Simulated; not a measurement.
**Where V_Br (site 1) puts its levels in the gap of BaBr2 (Pnma)**

Wanted: the transition levels of a vacancy in BaBr2 (Pnma), from a cell of 72 host atoms with 1 Br taken out.

Method: place-levels on PBEsol runs: charge-transition levels and formation energies with image-charge correction and potential alignment at the atomic sites; PAW set soft_1.

Report form: the programs' logs are mostly left out.

## 1. Set-up

The cell holds 71 atoms: 24 Ba and 47 Br. Cell: a = 16.302 Å, b = 14.718 Å, c = 9.828 Å, α = 90.0°, β = 90.0°, γ = 90.0°. It derives from BaBr2 (space group Pnma). Nearest the centre at fractional (0.571, 0.417, 0.570): Ba49 at 3.18 Å, Ba40 at 3.20 Å, Ba52 at 3.20 Å, Ba15 at 3.26 Å, Br11 at 3.65 Å, Br23 at 3.65 Å, Br56 at 3.76 Å, Br44 at 3.76 Å.

Coordinates:

```xyz
71
Lattice="16.3018 0.0000 0.0000 0.0000 14.7176 0.0000 0.0000 0.0000 9.8277" Properties=species:S:1:pos:R:3 pbc="T T T"
Ba    2.0172    1.2265    8.6719
Ba    6.1337    3.6794    1.1558
Ba    6.0927    1.2265    6.0697
Ba    2.0582    3.6794    3.7580
Br    0.2272    1.2265    1.6626
Br    7.9237    3.6794    8.1651
Br    4.3027    1.2265    3.2512
Br    3.8482    3.6794    6.5765
Br    2.9101    3.6794    0.6902
Br    5.2408    1.2265    9.1375
Br    6.9855    3.6794    4.2237
Br    1.1654    1.2265    5.6041
Ba    2.0172    6.1323    8.6719
Ba    6.1337    8.5853    1.1558
Ba    6.0927    6.1323    6.0697
Ba    2.0582    8.5853    3.7580
Br    0.2272    6.1323    1.6626
Br    7.9237    8.5853    8.1651
Br    4.3027    6.1323    3.2512
Br    3.8482    8.5853    6.5765
Br    2.9101    8.5853    0.6902
Br    5.2408    6.1323    9.1375
Br    6.9855    8.5853    4.2237
Br    1.1654    6.1323    5.6041
Ba    2.0172   11.0382    8.6719
Ba    6.1337   13.4911    1.1558
Ba    6.0927   11.0382    6.0697
Ba    2.0582   13.4911    3.7580
Br    0.2272   11.0382    1.6626
Br    7.9237   13.4911    8.1651
Br    4.3027   11.0382    3.2512
Br    3.8482   13.4911    6.5765
Br    2.9101   13.4911    0.6902
Br    5.2408   11.0382    9.1375
Br    6.9855   13.4911    4.2237
Br    1.1654   11.0382    5.6041
Ba   10.1681    1.2265    8.6719
Ba   14.2845    3.6794    1.1558
Ba   14.2435    1.2265    6.0697
Ba   10.2091    3.6794    3.7580
Br    8.3781    1.2265    1.6626
Br   16.0745    3.6794    8.1651
Br   12.4535    1.2265    3.2512
Br   11.9991    3.6794    6.5765
Br   11.0609    3.6794    0.6902
Br   13.3917    1.2265    9.1375
Br   15.1364    3.6794    4.2237
Br    9.3163    1.2265    5.6041
Ba   10.1681    6.1323    8.6719
Ba   14.2845    8.5853    1.1558
Ba   14.2435    6.1323    6.0697
Ba   10.2091    8.5853    3.7580
Br    8.3781    6.1323    1.6626
Br   16.0745    8.5853    8.1651
Br   12.4535    6.1323    3.2512
Br   11.9991    8.5853    6.5765
Br   11.0609    8.5853    0.6902
Br   13.3917    6.1323    9.1375
Br   15.1364    8.5853    4.2237
Ba   10.1681   11.0382    8.6719
Ba   14.2845   13.4911    1.1558
Ba   14.2435   11.0382    6.0697
Ba   10.2091   13.4911    3.7580
Br    8.3781   11.0382    1.6626
Br   16.0745   13.4911    8.1651
Br   12.4535   11.0382    3.2512
Br   11.9991   13.4911    6.5765
Br   11.0609   13.4911    0.6902
Br   13.3917   11.0382    9.1375
Br   15.1364   13.4911    4.2237
Br    9.3163   11.0382    5.6041
```

Known beforehand: the electronic dielectric constant, (3.83, 3.85, 3.88), and the static one, (11.30, 10.17, 11.19), from a response run on this crystal (DFPT, PBEsol) at that run's own cell.

The cell's shortest repeat is 9.8 Å.

## 2. Charge states

Levels follow from differences of total energies between charge states, each relaxed by itself.

Random displacements of about 0.05 Å break the site symmetry at the start, so that the relaxation can reach a distorted minimum if there is one. Forces are taken at one point at (¼, ¼, ¼). The cell holds 1 electron more than the neutral one, with a uniform background that keeps it neutral on the whole.

The sampling was tested on the host first: at the k-points planned (1x1x1 shifted 0.25 0.25 0.25) its energy lies 0.000 eV an atom from the dense-mesh value, under the bound of 0.02 eV set for this test; that bounds the host's error, not the defect's.

One of the inputs; charge, spin and start change from state to state.

The input, qm1.relax/input.yaml:

```yaml
crystal:
  lattice:
    - [8.1508802, 0.0, 0.0]
    - [0.0, 4.90586537, 0.0]
    - [0.0, 0.0, 9.8277446]
  atoms:
    - { symbol: Ba, position: [0.24748418, 0.25, 0.88239027] }
    - { symbol: Ba, position: [0.75251582, 0.75, 0.11760973] }
    - { symbol: Ba, position: [0.74748418, 0.25, 0.61760973] }
    - { symbol: Ba, position: [0.25251582, 0.75, 0.38239027] }
    - { symbol: Br, position: [0.02787749, 0.25, 0.16917777] }
    - { symbol: Br, position: [0.97212251, 0.75, 0.83082223] }
    - { symbol: Br, position: [0.52787749, 0.25, 0.33082223] }
    - { symbol: Br, position: [0.47212251, 0.75, 0.66917777] }
    - { symbol: Br, position: [0.35702433, 0.75, 0.07022943] }
    - { symbol: Br, position: [0.64297567, 0.25, 0.92977057] }
    - { symbol: Br, position: [0.85702433, 0.75, 0.42977057] }
    - { symbol: Br, position: [0.14297567, 0.25, 0.57022943] }
  supercell: [2, 3, 1]
  defects: [{ vacancy: 59 }]
total_charge: -1
basis:
  ecutwfc: 420
  xc_grid: 2
hamiltonian:
  xc: pbesol
  pseudopotentials: { kind: paw, paw: { folder: soft_1 }, xc_functional: pbe }
kpoints:
  mp_grid: { grid: [1, 1, 1], shift: [0.25, 0.25, 0.25] }
scf:
  occupations: { method: fixed }
  max_iter: 60
output:
  forces: true
  charged_corrections: { epsilon: [3.83, 3.85, 3.88], static_epsilon: [11.3, 10.17, 11.19] }
relax:
  f_tol: 0.02
  max_steps: 80
  random_displacement: { amplitude: 0.05, seed: 1931 }
checkpoint:
  write: "../qm1.relax.run"
  compress: false
  write_wavefunctions: true
  write_every: 100000
```

Launch:

```sh
$ dft run input.yaml --threads 8 --pin off --max-ram 15073MiB --backend cpu --events-out ev --progress --plain --runs-dir out
```

The relaxed structure is kept and the sampling changed to a 2×2×2 shifted mesh.

The run of this state that the levels use, under PBEsol:

The input, qm1.point/input.yaml:

```yaml
crystal:
  checkpoint: "../qm1.relax.run"
  host: checkpoint
total_charge: -1
basis:
  ecutwfc: 420
  xc_grid: 2
hamiltonian:
  xc: pbesol
  pseudopotentials: { kind: paw, paw: { folder: soft_1 }, xc_functional: pbe }
kpoints:
  mp_grid: { grid: [2, 2, 2], shift: [0.5, 0.5, 0.5] }
scf:
  occupations: { method: fermi_dirac, width: 0.01 }
  max_iter: 60
output:
  forces: true
  eigenvalues: true
  charged_corrections:
    epsilon: [3.83, 3.85, 3.88]
    static_epsilon: [11.3, 10.17, 11.19]
    defect_position: [0.571488, 0.416667, 0.570229]
  eigenstates: { localisation: true }
  populations: true
  band_densities: [{ bands: [v1, v1] }, { bands: [c1, c1] }]
  write_density: true
  write_potential: true
  volumetric_format: npy
checkpoint:
  read: "../qm1.relax.run"
  write: "../qm1.point.run"
  compress: false
  write_wavefunctions: false
  write_every: 100000
```

Relaxations under PBEsol at one point at (¼, ¼, ¼); times on 8 threads of Arm Neoverse N1, shared host:

```csv
charge,moment (μB),occupations,outcome,steps,largest displacement against the far atoms (Å),time
−1,0,fixed,converged,6,0.25,4.5 min
0,1,fixed,converged,4,0.16,6 min
+1,0,fixed,converged,5,0.31,3.9 min
−1,2,fixed,converged,4,0.18,6.2 min
```

Single points under PBEsol at a 2×2×2 shifted mesh; times on 8 threads of Arm Neoverse N1, shared host:

```csv
charge,moment (μB),occupations,outcome,time
−1,0,fermi-dirac,converged,5.2 min
0,1,fermi-dirac,converged,9.4 min
+1,0,fermi-dirac,converged,4.7 min
−1,2,fermi-dirac,converged,10 min
```

Distances (Å) from the ideal centre to the nearest atoms after relaxation with PBEsol:

```csv
charge,moment (μB),1.,2.,3.,4.,5.,6.
−1,0,Ba 2.95,Ba 2.96,Ba 2.96,Ba 3.11,Br 3.65,Br 3.65
−1,2,Ba 3.02,Ba 3.09,Ba 3.11,Ba 3.21,Br 3.56,Br 3.57
0,1,Ba 3.05,Ba 3.09,Ba 3.09,Ba 3.21,Br 3.56,Br 3.57
+1,0,Ba 3.23,Ba 3.35,Ba 3.35,Br 3.38,Br 3.38,Br 3.47
```

## 3. Placing the levels, PBEsol

A charged cell interacts with its images and the background, and its potential has another zero than the host's. place-levels removes the first by a point-charge model, screened by the static dielectric constant since the ions have relaxed around the charge, and the second by comparing potentials at atoms far from the defect.

The host is a run of the defect-free crystal in the same cutoffs, grids and k-points, so that basis and sampling errors cancel in part in the differences. Its band edges come from a run of the primitive cell that searches the zone for them. The host is run in a cell of 36 atoms on a matching mesh. Chemical potentials are energies per atom of Br (solid Br2 (Cmce)), run with the same functional and cutoff.

The input, levels.point.yaml:

```yaml
host:
  run: host.point.run
  levels_from: { run: edges.point.run }
states: [qm1.point.run, q0_M1.point.run, qp1.point.run, qm1_M2.point.run]
geometry_from:
  qm1.point.run: qm1.relax.run
  q0_M1.point.run: q0_M1.relax.run
  qp1.point.run: qp1.relax.run
  qm1_M2.point.run: qm1_M2.relax.run
  host.point.run: host.relax.run
chemical_potentials:
  Br:
    energy: -2736.484622
    dataset: "<sha256 of the dataset>"
epsilon: [3.83, 3.85, 3.88]
static_epsilon: [11.3, 10.17, 11.19]
vertical:
  - { from: qm1.point.run, to: qm1.point_neutral.run }
  - { from: qp1.point.run, to: qp1.point_neutral.run }
  - { from: qm1_M2.point.run, to: qm1_M2.point_neutral.run }
```

Launch:

```sh
$ dft place-levels levels.point.yaml -- --threads 8 --pin off --max-ram 15073MiB
```

Run time: 1 s. Hardware: 8 threads of Arm Neoverse N1, shared host.

Under PBEsol the gap is 4.12 eV, (+1/0) 3.65, (0/−1) 4.25 (outside the gap) (with band filling) eV.

Levels between the charges placed, in eV above the valence top:

```csv
,gap (eV),(+1/0),(0/−1)
PBEsol,4.12,3.65,4.25
```

Corrections by state:

```csv
charge,moment (μB),image terms and alignment (eV),band filling (eV),ε used,"over the lowest of its charge, as the program ranks them, band filling apart (eV)"
+1,0.0,0.004,-,"principal values (10.17, 11.19, 11.30)",0.000
0,1.0,0.000,-,-,0.000
−1,0.0,0.222,-0.038,"principal values (10.17, 11.19, 11.30)",0.000
−1,2.0,0.200,-,"principal values (10.17, 11.19, 11.30)",0.177
```

The charged structures listed were also run neutral, and place-levels reads from each pair, by the potential or the spins, how wide the charge is by which they differ; that can be the carrier of either run.

```csv
charge,rms radius (Å),spread where it is widest against the cell (Å),wide from (Å),reading
+1,4.0,1.82,1.70,wide
−1,3.5,1.72,1.70,wide
```

The neutral runs of these pairs need not share the spin of the lowest neutral state, and very wide values only mean spread over the cell.

From the program's caveats on the states, each cut to its opening words:

- charge +1: it parts from the run at its places by a charge that spreads by about 1.8 Å along one vector (1.7 Å or more is wide), by its potential at epsilon [3.83, 3.85, [...]
- charge +1: its displacements don't fall off away from the defect: farther atoms stand 0.056 Å off the host's places
- charge 0 (1 μB): flagged: stability check not made
- charge −1: it parts from the run at its places by a charge that spreads by about 1.7 Å along one vector (1.7 Å or more is wide), by its potential at epsilon [3.83, 3.85, [...]
- charge −1: a band-filling correction moves a carrier to the host's band edge, which changes its energy by -0.038 eV
- charge −1: its displacements don't fall off away from the defect: farther atoms stand 0.032 Å off the host's places
- charge −1 (2 μB): it parts from the run at its places by a charge that spreads by about 6.3 Å along one vector (2.5 Å or more is wide), by its potential at epsilon [3.83, 3.85, [...]
- charge −1 (2 μB): its displacements don't fall off away from the defect: farther atoms stand 0.028 Å off the host's places
- charge −1 (2 μB): its moments are held at its close (magnetization.spin_locking), by a field of 0.036 eV a Bohr magneton, and its energy and levels are of the state that this [...]

The host's formation energy from the elements is -2.250 eV per atom; it sets how far the chemical potentials can move.

Limit set by the element alone; other compounds of these elements are not counted. Chemical potentials from the elements' reference states: Ba 0.00 eV, Br -3.38 eV. Formation energies (Ba-rich), with the Fermi level at the valence top and at the conduction bottom (gap 4.12 eV):

```csv
charge,at valence top (eV),at conduction bottom (eV),correction included (eV)
+1,-3.34,0.78,0.00
0,0.32,0.32,0.00
−1,4.56,0.45,0.18
```

```
Fermi level (eV)  lowest formation energy (eV)
            0.00                         -3.34
            0.37                         -2.96
            0.75                         -2.59
            1.12                         -2.22
            1.50                         -1.84
            1.87                         -1.47
            2.25                         -1.09
            2.62                         -0.72
            2.99                         -0.34
            3.37                          0.03
            3.74                          0.32
            4.12                          0.32
```

Limit set by the element alone; other compounds of these elements are not counted. Chemical potentials from the elements' reference states: Br 0.00 eV, Ba -6.75 eV. Formation energies (Br-rich), with the Fermi level at the valence top and at the conduction bottom (gap 4.12 eV):

```csv
charge,at valence top (eV),at conduction bottom (eV),correction included (eV)
+1,0.04,4.15,0.00
0,3.69,3.69,0.00
−1,7.94,3.82,0.18
```

(Fermi level (eV), lowest formation energy (eV)): (0.00, 0.04), (0.37, 0.41), (0.75, 0.79), (1.12, 1.16), (1.50, 1.53), (1.87, 1.91), (2.25, 2.29), (2.62, 2.66), (2.99, 3.03), (3.37, 3.41), (3.74, 3.69), (4.12, 3.69)

## 4. Effect of the sampling

The relaxations' own energies give the levels at their sampling, for comparison.

The input, levels.relax_mesh.yaml:

```yaml
host:
  run: host.relax.run
  levels_from: { run: edges.relax.run }
states: [qm1.relax.run, q0_M1.relax.run, qp1.relax.run, qm1_M2.relax.run]
chemical_potentials:
  Br:
    energy: -2736.484622
    dataset: "<sha256 of the dataset>"
```

Launch:

```sh
$ dft place-levels levels.relax_mesh.yaml -- --threads 8 --pin off --max-ram 15073MiB
```

Elapsed: 0.28 s, on 8 threads.

Levels between neighbouring charges, in eV above the valence top:

```csv
,gap (eV),(+1/0),(0/−1)
"one point at (¼, ¼, ¼)",4.12,3.65,4.25
a 2×2×2 shifted mesh,4.12,3.65,4.25
```

Going from one point at (¼, ¼, ¼) to a 2×2×2 shifted mesh moves the levels that carry no band-filling term by up to 0.00 eV and formation energies against the elements by up to 0.00 eV; band-filling terms, which differ between samplings, are in these energies.

## 5. place-levels, r2SCAN

r2SCAN on the same structure is run to see how far the result rests on the functional, though not on the errors that semilocal functionals share; the sampling changes too, to one point at (¼, ¼, ¼), so differences hold both changes.

The input, qm1.r2scan/input.yaml:

```yaml
crystal:
  checkpoint: "../qm1.relax.run"
  host: checkpoint
total_charge: -1
basis:
  ecutwfc: 500
  xc_grid: 2
hamiltonian:
  xc: r2scan
  pseudopotentials: { kind: paw, paw: { folder: soft_1 } }
kpoints:
  mp_grid: { grid: [1, 1, 1], shift: [0.25, 0.25, 0.25] }
scf:
  occupations: { method: fermi_dirac, width: 0.01 }
  max_iter: 60
output:
  forces: true
  eigenvalues: true
  charged_corrections:
    epsilon: [3.83, 3.85, 3.88]
    static_epsilon: [11.3, 10.17, 11.19]
    defect_position: [0.571488, 0.416667, 0.570229]
checkpoint:
  write: "../qm1.r2scan.run"
  compress: false
  write_wavefunctions: false
  write_every: 100000
```

It took 2.1 min on 8 threads; peak memory 5.7 GiB.

The input, levels.r2scan.yaml:

```yaml
host:
  run: host.r2scan.run
states: [qm1.r2scan.run, q0_M1.r2scan.run, qp1.r2scan.run, qm1_M2.r2scan.run]
geometry_from:
  qm1.r2scan.run: qm1.relax.run
  q0_M1.r2scan.run: q0_M1.relax.run
  qp1.r2scan.run: qp1.relax.run
  qm1_M2.r2scan.run: qm1_M2.relax.run
  host.r2scan.run: host.relax.run
chemical_potentials:
  Br:
    energy: -2792.869391
    dataset: "<sha256 of the dataset>"
```

Launch:

```sh
$ dft place-levels levels.r2scan.yaml -- --threads 8 --pin off --max-ram 15073MiB
```

It took 0.44 s on 8 threads.

Under r2SCAN the gap is 4.74 eV, (+1/0) 3.95, (0/−1) 4.83 (outside the gap) eV.

## 6. The ladder

Levels between neighbouring charges, in eV above each run's own valence top:

```csv
,gap (eV),(+1/0),(0/−1),CPU time a state at this stage (restarts are quicker than cold starts)
"PBEsol, 2×2×2 shifted mesh",4.12,3.65,4.25,53 min
"r2SCAN on PBEsol structures, (¼, ¼, ¼)",4.74,3.95,4.83,27 min
```

## 7. Summary of results

```json
{
  "gap of the host": "4.12 eV (PBEsol)",
  "level (plus 1/0)": "3.65 eV above the valence top",
  "level (0/minus 1)": "4.25 eV above the valence top, past the conduction bottom (4.28 eV above the valence top without the band-filling term)",
  "lowest of the charges placed, just above the valence top (0.02 eV)": "+1",
  "lowest of the charges placed, just below the conduction bottom (0.02 eV)": "0",
  "lowest formation energy at mid-gap of the charges run, Ba-rich": "-1.28 eV",
  "lowest formation energy at mid-gap of the charges run, Br-rich": "2.10 eV"
}
```

**Reading.** Of the charges placed (−1, 0 and +1), the lowest changes at 3.65 eV (+1/0) above the valence top, in a gap of 4.12 eV. Charges above +1 were not placed, so these runs say nothing of levels that involve them. States placed: +1 at 0 μB; 0 at 1 μB; −1 at 0 μB and 2 μB. Other spin states or structures, where not listed, weren't placed. The program finds carriers beyond a band edge of the host and adds a band-filling term at charge −1 (-0.04 eV); steps to such a charge show no bound level, and a defect level inside a band would be read the same way. Going from one point at (¼, ¼, ¼) to a 2×2×2 shifted mesh moves the levels that carry no band-filling term by up to 0.00 eV and formation energies against the elements by up to 0.00 eV; band-filling terms, which differ between samplings, are in these energies. What this leaves open: PBEsol makes the gap too small and tends to spread out bound carriers; spin–orbit coupling, which can matter with heavy atoms, is left out.

[Logs are printed without paths, hosts, clocks, repeated set-up lines and the standing remarks that a program may print on its own settings, such as how far it seeks lower states.]

[Hosts, paths, dates, database ids (printed as entryN), source tags and the programs' standing remarks are cut or masked in the printed files.]

[Where a table of states has a column of steps, it counts the stored structures, which are thinned; the runs took as many ionic steps or more.]

[A defect's name tells the site on which it was built; relaxed atoms can leave that site.]

[For some hosts the program warned that the k-mesh of the response run may be too coarse for force constants and the static dielectric constant; such warnings are not shown here.]
